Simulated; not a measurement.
## V_Si in SiC (F-43m), charge −1

Wanted: the geometry of V_Si at charge −1 in SiC (F-43m), and the states that it brings. We take a cell of 64 host atoms with 1 Si taken out.

Method: plane-wave PAW DFT, PBE; relaxation and single points of a defect supercell at fixed charge in a uniform background.

### Step 1. Set-up

The cell holds 63 atoms: 31 Si and 32 C. Cell: a = 8.759 Å, b = 8.759 Å, c = 8.759 Å, α = 90.0°, β = 90.0°, γ = 90.0°. It derives from SiC (space group F-43m). Nearest the centre at fractional (0.500, 0.500, 0.500): C53 at 1.90 Å, C31 at 1.90 Å, C8 at 1.90 Å, C46 at 1.90 Å, Si57 at 3.10 Å, Si58 at 3.10 Å, Si59 at 3.10 Å, Si28 at 3.10 Å. The cell carries charge −1.

As a file:

```xyz
63
Lattice="8.7595 0.0000 0.0000 0.0000 0.0000 -8.7595 0.0000 8.7595 0.0000" Properties=species:S:1:pos:R:3 pbc="T T T"
Si    0.0000    0.0000    0.0000
Si    0.0000    2.1899   -2.1899
Si    2.1899    2.1899    0.0000
Si    2.1899    0.0000   -2.1899
C     1.0949    3.2848   -1.0949
C     1.0949    1.0949   -3.2848
C     3.2848    1.0949   -1.0949
C     3.2848    3.2848   -3.2848
Si    0.0000    4.3797    0.0000
Si    0.0000    6.5696   -2.1899
Si    2.1899    6.5696    0.0000
Si    2.1899    4.3797   -2.1899
C     1.0949    7.6645   -1.0949
C     1.0949    5.4747   -3.2848
C     3.2848    5.4747   -1.0949
C     3.2848    7.6645   -3.2848
Si    0.0000    0.0000   -4.3797
Si    0.0000    2.1899   -6.5696
Si    2.1899    2.1899   -4.3797
Si    2.1899    0.0000   -6.5696
C     1.0949    3.2848   -5.4747
C     1.0949    1.0949   -7.6645
C     3.2848    1.0949   -5.4747
C     3.2848    3.2848   -7.6645
Si    0.0000    4.3797   -4.3797
Si    0.0000    6.5696   -6.5696
Si    2.1899    6.5696   -4.3797
Si    2.1899    4.3797   -6.5696
C     1.0949    7.6645   -5.4747
C     1.0949    5.4747   -7.6645
C     3.2848    5.4747   -5.4747
C     3.2848    7.6645   -7.6645
Si    4.3797    0.0000    0.0000
Si    4.3797    2.1899   -2.1899
Si    6.5696    2.1899    0.0000
Si    6.5696    0.0000   -2.1899
C     5.4747    3.2848   -1.0949
C     5.4747    1.0949   -3.2848
C     7.6645    1.0949   -1.0949
C     7.6645    3.2848   -3.2848
Si    4.3797    4.3797    0.0000
Si    4.3797    6.5696   -2.1899
Si    6.5696    6.5696    0.0000
Si    6.5696    4.3797   -2.1899
C     5.4747    7.6645   -1.0949
C     5.4747    5.4747   -3.2848
C     7.6645    5.4747   -1.0949
C     7.6645    7.6645   -3.2848
Si    4.3797    0.0000   -4.3797
Si    4.3797    2.1899   -6.5696
Si    6.5696    2.1899   -4.3797
Si    6.5696    0.0000   -6.5696
C     5.4747    3.2848   -5.4747
C     5.4747    1.0949   -7.6645
C     7.6645    1.0949   -5.4747
C     7.6645    3.2848   -7.6645
Si    4.3797    6.5696   -6.5696
Si    6.5696    6.5696   -4.3797
Si    6.5696    4.3797   -6.5696
C     5.4747    7.6645   -5.4747
C     5.4747    5.4747   -7.6645
C     7.6645    5.4747   -5.4747
C     7.6645    7.6645   -7.6645
```

Known beforehand: the electronic dielectric constant, 7.00, and the static one, 10.39, from a response run on this crystal (DFPT, PBE) at that run's own cell.

The cell's shortest repeat is 8.8 Å.

The total moment is held at 3 μB.

### Step 2. Geometry, PBE

Random displacements of about 0.05 Å break the site symmetry at the start, so that the relaxation can reach a distorted minimum if there is one. Forces are taken at the zone centre alone. The cell holds 1 electron more than the neutral one, with a uniform background that keeps it neutral on the whole. The moment is locked at 3 μB to get this spin state; other moments, where tried, are runs of their own.

The input, qm1_M3.relax_smeared/input.yaml:

```yaml
crystal:
  lattice:
    - [4.37973038, 0.0, 0.0]
    - [0.0, 0.0, -4.37973038]
    - [0.0, 4.37973038, 0.0]
  atoms:
    - { symbol: Si, position: [0.0, 0.0, 0.0] }
    - { symbol: Si, position: [0.0, 0.5, 0.5] }
    - { symbol: Si, position: [0.5, 0.0, 0.5] }
    - { symbol: Si, position: [0.5, 0.5, 0.0] }
    - { symbol: C, position: [0.25, 0.25, 0.75] }
    - { symbol: C, position: [0.25, 0.75, 0.25] }
    - { symbol: C, position: [0.75, 0.25, 0.25] }
    - { symbol: C, position: [0.75, 0.75, 0.75] }
  supercell: [2, 2, 2]
  defects: [{ vacancy: 56 }]
total_charge: -1
basis:
  ecutwfc: 420
  xc_grid: 2
hamiltonian:
  xc: pbe
kpoints:
  mp_grid: { grid: [1, 1, 1] }
magnetization:
  spin_polarized: true
  initial_magnetization: 3
  spin_locking: { lock_magnetization: hard }
scf:
  occupations: { method: fermi_dirac, width: 0.01 }
  max_iter: 100
output:
  forces: true
  charged_corrections: { epsilon: 7.0, static_epsilon: 10.39 }
relax:
  f_tol: 0.01
  max_steps: 80
  random_displacement: { amplitude: 0.05, seed: 8445 }
checkpoint:
  write: "../qm1_M3.relax_smeared.run"
  compress: false
  write_wavefunctions: true
  write_every: 100000
```

Launch:

```sh
$ dft run input.yaml --threads 4 --pin off --max-ram 9420MiB --backend cpu --events-out ev --progress --plain --runs-dir out
```

Numbers of over 12 decimals in the logs are rounded to 6 here.

Output:

```text
[... repeated set-up lines and file paths are left out, and long positions are rounded to six places ...]
Engine: dft, aarch64-unknown-linux-gnu
Pseudopotentials: kind: paw
Pseudopotential: Si, paw, valence charge 4, recommended cutoff 420 eV (normal), Si.paw
Pseudopotential: C, paw, valence charge 4, recommended cutoff 420 eV (normal), C.paw
Functional definition: PBE
  parameter kappa = 0.804
  parameter beta = 0.066725
  exchange = pbe_x(kappa = kappa, mu = beta*pi^2/3)
  correlation = pbe_c(beta = beta)
Crystal: 63 atoms, lattice volume = 672.097 Å³
Basis set: ecut = 420 eV, 13205 PW (Γ), exchange–correlation on 120×120×120 points (8 copies of the dense FFT grid, shifted against one another)
Bands: 191, of which v1, the nominal top of the filled ones, is band 127 counted from 1 (126 counted from 0)
Symmetry: 1 space group operations
k-points: 1
Non-local potential: Si, projectors of the file, l = 0: 2, l = 1: 2, l = 2: 2
Non-local potential: C, projectors of the file, l = 0: 2, l = 1: 2, l = 2: 1
PAW form: soft (Blöchl's): semilocal exchange-correlation on the pseudo side does not see the compensation charge
PAW one-centre angular grid: Si, 110 points (default); XC on 64 Gauss nodes
PAW one-centre angular grid: C, 110 points (default); XC on 64 Gauss nodes
Initial density: superposition of atomic densities (chi_scale 0.1, normalization cell)
Starting moments: Σ|m| = 3 μB on 63 of 63 sites
Initial wavefunctions: pseudopotential atomic-orbital guess
Functional: x = pbe(κ = 0.804, μ = 0.219515), c = pbe(β = 0.066725)
SCF iter   1: F=—  HF=-27783.257108 eV  |F-HF|=—  |Δ(HF+E_count)|=         —  Δρ=7.48e-2 (↑7.48e-2 ↓7.34e-2)  dr2=1.77e2  dr2_m=8.38e-1  M=3.000 μB ∫|m|=3.027 μB  β_m=0.30  ethr=3.10e-3  ⟨swp⟩=6.0  Hψ=1736  notcnv=0  defer=39
preconditioner: auto → Resta (q_TF=auto, 2.318 Å⁻¹)  ε∞=4.3  [insulator: Δε(μ)=1.420 eV  Ē_g=12.550 eV  σ=0.010 eV  W_gap=1.00  n_scr=146 (ndim 8)  ℏωp=22.8 eV  f_vac=0.000  D(μ)=0.00/eV (n_scr^D=0)  ε∞_Penn≈4.3]
spin=Collinear: Resta preconditioning applied to the charge; magnetization (m = ρ↑ − ρ↓) channel mixes plain (no charge-response kernel on spin).
SCF iter   2: F=—  HF=-27745.682563 eV  |F-HF|=—  |Δ(HF+E_count)|=    3.76e1  Δρ=4.20e-2 (↑4.20e-2 ↓4.15e-2)  dr2=5.44e1  dr2_m=3.92e-1  M=3.000 μB ∫|m|=3.033 μB  β_m=0.48  ethr=3.10e-3  ⟨swp⟩=3.0  Hψ=709  notcnv=0  defer=117
SCF iter   3: F=—  HF=-27730.543210 eV  |F-HF|=—  |Δ(HF+E_count)|=    1.51e1  Δρ=1.14e-2 (↑1.11e-2 ↓1.14e-2)  dr2=2.08e0  dr2_m=3.64e-2  M=3.000 μB ∫|m|=3.114 μB  β_m=0.73  ethr=3.10e-3  ⟨swp⟩=3.5  Hψ=540  notcnv=0  defer=117
SCF iter   4: F=—  HF=-27730.400831 eV  |F-HF|=—  |Δ(HF+E_count)|=   1.42e-1  Δρ=1.74e-3 (↑1.74e-3 ↓1.60e-3)  dr2=7.61e-2  dr2_m=6.79e-4  M=3.000 μB ∫|m|=3.203 μB  β_m=0.74  ethr=8.22e-4  ⟨swp⟩=2.5  Hψ=565  notcnv=0  defer=117
SCF iter   5: F=—  HF=-27730.409663 eV  |F-HF|=—  |Δ(HF+E_count)|=   8.83e-3  Δρ=6.03e-4 (↑5.35e-4 ↓6.03e-4)  dr2=9.01e-3  dr2_m=3.48e-5  M=3.000 μB ∫|m|=3.215 μB  β_m=0.74  ethr=3.01e-5  ⟨swp⟩=3.0  Hψ=492  notcnv=0  defer=117
SCF iter   6: F=—  HF=-27730.411804 eV  |F-HF|=—  |Δ(HF+E_count)|=   2.14e-3  Δρ=2.22e-4 (↑2.14e-4 ↓2.22e-4)  dr2=8.39e-4  dr2_m=9.65e-6  M=3.000 μB ∫|m|=3.219 μB  β_m=0.86  ethr=3.56e-6  ⟨swp⟩=2.5  Hψ=494  notcnv=0  defer=117
SCF iter   7: F=—  HF=-27730.412364 eV  |F-HF|=—  |Δ(HF+E_count)|=   5.60e-4  Δρ=4.92e-5 (↑4.92e-5 ↓4.88e-5)  dr2=7.94e-5  dr2_m=3.89e-7  M=3.000 μB ∫|m|=3.220 μB  β_m=0.84  ethr=3.32e-7  ⟨swp⟩=2.0  Hψ=634  notcnv=0  defer=117
SCF iter   8: F=—  HF=-27730.412389 eV  |F-HF|=—  |Δ(HF+E_count)|=   2.49e-5  Δρ=1.58e-5 (↑1.46e-5 ↓1.58e-5)  dr2=7.85e-6  dr2_m=9.43e-8  M=3.000 μB ∫|m|=3.220 μB  β_m=0.79  ethr=3.14e-8  ⟨swp⟩=2.0  Hψ=480  notcnv=0  defer=117
SCF iter   9: F=-27730.412389 eV  HF=-27730.412389 eV  |F-HF|=7.75e-8  |Δ(HF+E_count)|=   1.93e-8  Δρ=3.37e-6 (↑3.17e-6 ↓3.37e-6)  dr2=2.36e-7  dr2_m=1.17e-8  M=3.000 μB ∫|m|=3.220 μB  ethr=9.88e-10  ⟨swp⟩=4.0  Hψ=954  notcnv=0
SCF 1 converged in 9 iterations: F = -27730.412389 eV  dr2 = 2.36e-7
  greatest PAW one-centre occupation: 0.679 electrons in one spin orbital (limit 2), on the C atom at site 7 (counted from 0), in its partial waves of l = 0
relax step   1: F+E_penalty+E_count = -27730.41238917 eV  Δ(F+E_penalty+E_count) = +0.000e0 eV  max|allowed force component| = 2.273e0 eV/Å  Δτ_max = 0.0000 Å  (9 SCF iters, dr2 threshold 2.50e-6 eV, accepted)
[... the SCF cycles and remarks between the steps are left out from here to the last step ...]
relax step   2: F+E_penalty+E_count = -27732.38326010 eV  Δ(F+E_penalty+E_count) = -1.971e0 eV  max|allowed force component| = 1.208e0 eV/Å  Δτ_max = 0.1674 Å  (6 SCF iters, dr2 threshold 1.00e-4 eV, accepted)
relax step   3: F+E_penalty+E_count = -27732.95884847 eV  Δ(F+E_penalty+E_count) = -5.756e-1 eV  max|allowed force component| = 5.272e-2 eV/Å  Δτ_max = 0.0551 Å  (6 SCF iters, dr2 threshold 9.13e-5 eV, accepted)
relax step   4: F+E_penalty+E_count = -27732.95885031 eV  Δ(F+E_penalty+E_count) = -1.842e-6 eV  max|allowed force component| = 5.240e-2 eV/Å  Δτ_max = 0.0000 Å  (4 SCF iters, accepted)
relax step   5: F+E_penalty+E_count = -27732.96025814 eV  Δ(F+E_penalty+E_count) = -1.408e-3 eV  max|allowed force component| = 4.451e-3 eV/Å  Δτ_max = 0.0060 Å  (5 SCF iters, dr2 threshold 1.72e-7 eV, accepted)
iter 1 solved again at ethr=5.02e-11 eV; its pass at ethr=3.10e-3 eV (dr2=1.27e-7 eV) is discarded
SCF iter   1: F=—  HF=-27732.960258 eV  |F-HF|=—  |Δ(HF+E_count)|=         —  Δρ=2.33e-6 (↑1.89e-6 ↓2.33e-6)  dr2=1.27e-7  dr2_m=2.47e-9  M=3.000 μB ∫|m|=3.220 μB  β_m=0.30  ethr=5.02e-11  ⟨swp⟩=1.0  Hψ=1062  notcnv=0  defer=117
SCF iter   2: F=-27732.960258 eV  HF=-27732.960258 eV  |F-HF|=6.44e-9  |Δ(HF+E_count)|=  8.40e-10  Δρ=1.48e-6 (↑1.25e-6 ↓1.48e-6)  dr2=4.28e-8  dr2_m=1.26e-9  M=3.000 μB ∫|m|=3.220 μB  ethr=3.95e-11  ⟨swp⟩=2.0  Hψ=887  notcnv=0
SCF 6 converged in 2 iterations: F = -27732.960258 eV  dr2 = 4.28e-8
relax step   6: F+E_penalty+E_count = -27732.96025819 eV  Δ(F+E_penalty+E_count) = -4.525e-8 eV  max|allowed force component| = 4.423e-3 eV/Å  Δτ_max = 0.0000 Å  (2 SCF iters, accepted)
NSCF: frozen V_eff on 1 k-points
the band table was solved once a step of the walk had ended and its energy, with any forces and stress, was formed, with the checks that follow a solve (2137 applications of the Hamiltonian). They found nothing against the state; [...]
SCF converged after 2 iterations
Magnetization: 3.0000 μB (128.0000 up, 125.0000 down)
Absolute magnetization: 3.2247 μB (∫|ρ↑−ρ↓|, with the PAW one-centre terms)
Spin contamination: 0.0151 ħ² per cell (⟨S²⟩ above its minimum at these occupations)
Per-site moments (μB) at R_I (Å): [(0.000136201, 0.782187), (-0.000606814, 0.780996), (-0.000606682, 0.780979), [... 60 left out ...]
Free energy (F): -27732.960258 eV
Harris-Foulkes:  -27732.960258 eV  (|F-HF|=6.44e-9)
Internal energy: -27732.960258 eV  (E = F + TS)
E sigma→0 (E₀):  -27732.960258 eV
Fermi energy:    10.003771 (↑ 10.004548, ↓ 9.684017) eV
--- Per-component energies (eV) ---
  E_band       = 806.591260
  E_kinetic    = 4300.844104
  E_local      = -3615.087308  (includes V_loc(G=0)·N_el)
  E_nonlocal   = 1631.529139
  E_hartree    = 1116.066086
  E_xc         = -3318.820554
  E_vxc        = -3449.884516  (∫ρ·V_xc dr)
  E_paw        = -19074.530529  (= ΣΔE_a)
  E_vpaw       = -292.943481  (= ΣTr[D̂ρ^β])
  E_aug_tail   = 0.000370  (compensation charges beyond the density's cutoff)
  E_ewald      = -8772.961567
  E_smearing   = -0.000000  (= −TS)
  E_closure    = 0.000000  (closes the sum)
  E_deformation_potential = -17.430585  (in the stress; not in F)
  Σ components = -27732.960258   (vs F -27732.960258, Δ=0.00e0)
--- Forces (eV/Å), atoms counted from 1 ---
  atom   1  Si    -0.00000167     0.00024546     0.00008955
  atom   2  Si     0.00027408     0.00117245    -0.00061886
  [... 5 atoms left out ...]
  atom   8  C      0.00018631     0.00134249     0.00055203
  [... 10 atoms left out ...]
  atom  19  Si     0.00137408     0.00106941     0.00295123
  [... 7 atoms left out ...]
  atom  27  Si     0.00260827    -0.00236945    -0.00128561
  atom  28  Si     0.00353250     0.00168734     0.00326041
  [... 2 atoms left out ...]
  atom  31  C      0.00044530    -0.00137307    -0.00004754
  [... 10 atoms left out ...]
  atom  42  Si    -0.00084404    -0.00204790    -0.00144571
  [... 3 atoms left out ...]
  atom  46  C      0.00040582    -0.00029371     0.00049672
  [... 6 atoms left out ...]
  atom  53  C      0.00017951     0.00220089     0.00024875
  [... 3 atoms left out ...]
  atom  57  Si    -0.00244404    -0.00233167     0.00241375
  atom  58  Si    -0.00163932    -0.00244747    -0.00086629
  [... 5 atoms left out ...]
  max |Σ_I F_I| component: 4.65e-5 eV/Å
--- Charged-cell corrections in eV (Makov–Payne, q = -1.000 e, ε = 10.390) ---
  F (periodic)     = -27732.960258  (uncorrected; the corrections below are reported, never added to it)
  E_corr1          = +0.224457  (monopole, q²α_M/2εL)
  F Makov-Payne    = -27732.735801  (F + E_corr1; no measured alignment; for a localised charge, not one spread in a band: unchecked)
  no potential alignment in this run, which stands beside a crystal: run the host's input off dft write-host-input, and read the two finished runs by dft place-levels (neither reads a slab, a wire or a sheet, whose cell leaves a vacuum)
--- Band table (eV) ---
  k-point 0 ↑: bands = ["-6.3060", "-4.7841", "-4.7840", "-4.7710", [... 183 left out ...] "17.6878", "17.7777", "17.8136", "17.8137"]
  k-point 0 ↓: bands = ["-6.2669", "-4.7613", "-4.7612", "-4.7164", [... 183 left out ...] "17.7488", "17.8286", "17.8287", "17.8388"]
--- Relaxed structure (6 steps of the walk, 6 accepted, 0 SCFs on fresh bases) ---
  F+E_penalty+E_count = -27732.96025819 eV   max|allowed force component| = 4.423e-3 eV/Å
  atoms:
    - { symbol: Si, position: [-0.000220, -3.272225013738503e-5, -0.000407] }
    - { symbol: Si, position: [8.443578282027418e-5, 0.250029, 0.249658] }
    [... 5 atoms left out ...]
    - { symbol: C, position: [0.362108, 0.362297, 0.361904] }
    [... 10 atoms left out ...]
    - { symbol: Si, position: [0.250640, 0.500385, 0.250455] }
    [... 7 atoms left out ...]
    - { symbol: Si, position: [0.250634, 0.499558, 0.748741] }
    - { symbol: Si, position: [0.250627, 0.749113, 0.499187] }
    [... 2 atoms left out ...]
    - { symbol: C, position: [0.362093, 0.637647, 0.637280] }
    [... 10 atoms left out ...]
    - { symbol: Si, position: [0.499382, 0.250832, 0.748739] }
    [... 3 atoms left out ...]
    - { symbol: C, position: [0.637444, 0.362303, 0.637268] }
    [... 6 atoms left out ...]
    - { symbol: C, position: [0.637472, 0.637664, 0.361891] }
    [... 3 atoms left out ...]
    - { symbol: Si, position: [0.500192, 0.749107, 0.748734] }
    - { symbol: Si, position: [0.748922, 0.500362, 0.748737] }
    [... 5 atoms left out ...]
```

Elapsed: 22 s, on 4 threads of Arm Neoverse V2, shared host; peak memory 1 GiB.

Step by step:

| step | energy less that of the first step (eV) | largest force component (eV/Å) |
| --- | --- | --- |
| 1 | 0.0000 | 2.2729 |
| 2 | -1.9709 | 1.2084 |
| 3 | -2.5465 | 0.0527 |
| 4 | -2.5465 | 0.0524 |
| 5 | -2.5479 | 0.0045 |
| 6 | -2.5479 | 0.0044 |

The atoms that moved most (Å, from the sites as typed, ahead of the random displacement, the mean shift of all atoms taken out):

| atom | dx | dy | dz | length |
| --- | --- | --- | --- | --- |
| C53 | 0.111 | -0.111 | -0.111 | 0.193 |
| C31 | -0.111 | 0.111 | -0.111 | 0.192 |
| C8 | -0.111 | -0.111 | 0.111 | 0.192 |
| C46 | 0.111 | 0.111 | 0.111 | 0.192 |
| Si12 | 0.008 | 0.004 | -0.008 | 0.011 |
| Si19 | 0.008 | 0.008 | -0.004 | 0.011 |
| Si57 | 0.004 | -0.008 | 0.008 | 0.011 |
| Si42 | -0.003 | -0.007 | -0.008 | 0.011 |

The largest force component ends at 0.0044 eV/Å, within the tolerance of 0.01 eV/Å. The energy fell by 2.55 eV, counted from the randomly displaced start.

The atoms nearest to the centre after the run:

| atom | distance (Å) |
| --- | --- |
| C46 | 2.086 |
| C31 | 2.088 |
| C53 | 2.090 |
| C8 | 2.092 |
| Si58 | 3.082 |
| Si57 | 3.084 |
| Si42 | 3.084 |
| Si59 | 3.085 |
| Si44 | 3.085 |
| Si27 | 3.085 |
| Si51 | 3.088 |
| Si28 | 3.088 |
| Si12 | 3.088 |
| Si50 | 3.089 |
| Si34 | 3.089 |
| Si19 | 3.090 |

(Part 1 of 2 ends here.)

[Logs are printed without paths, hosts, clocks, repeated set-up lines and the standing remarks that a program may print on its own settings, such as how far it seeks lower states.]

[Hosts, paths, dates, database ids (printed as entryN), source tags and the programs' standing remarks are cut or masked in the printed files.]

[A defect's name tells the site on which it was built; relaxed atoms can leave that site.]

[For some hosts the program warned that the k-mesh of the response run may be too coarse for force constants and the static dielectric constant; such warnings are not shown here.]
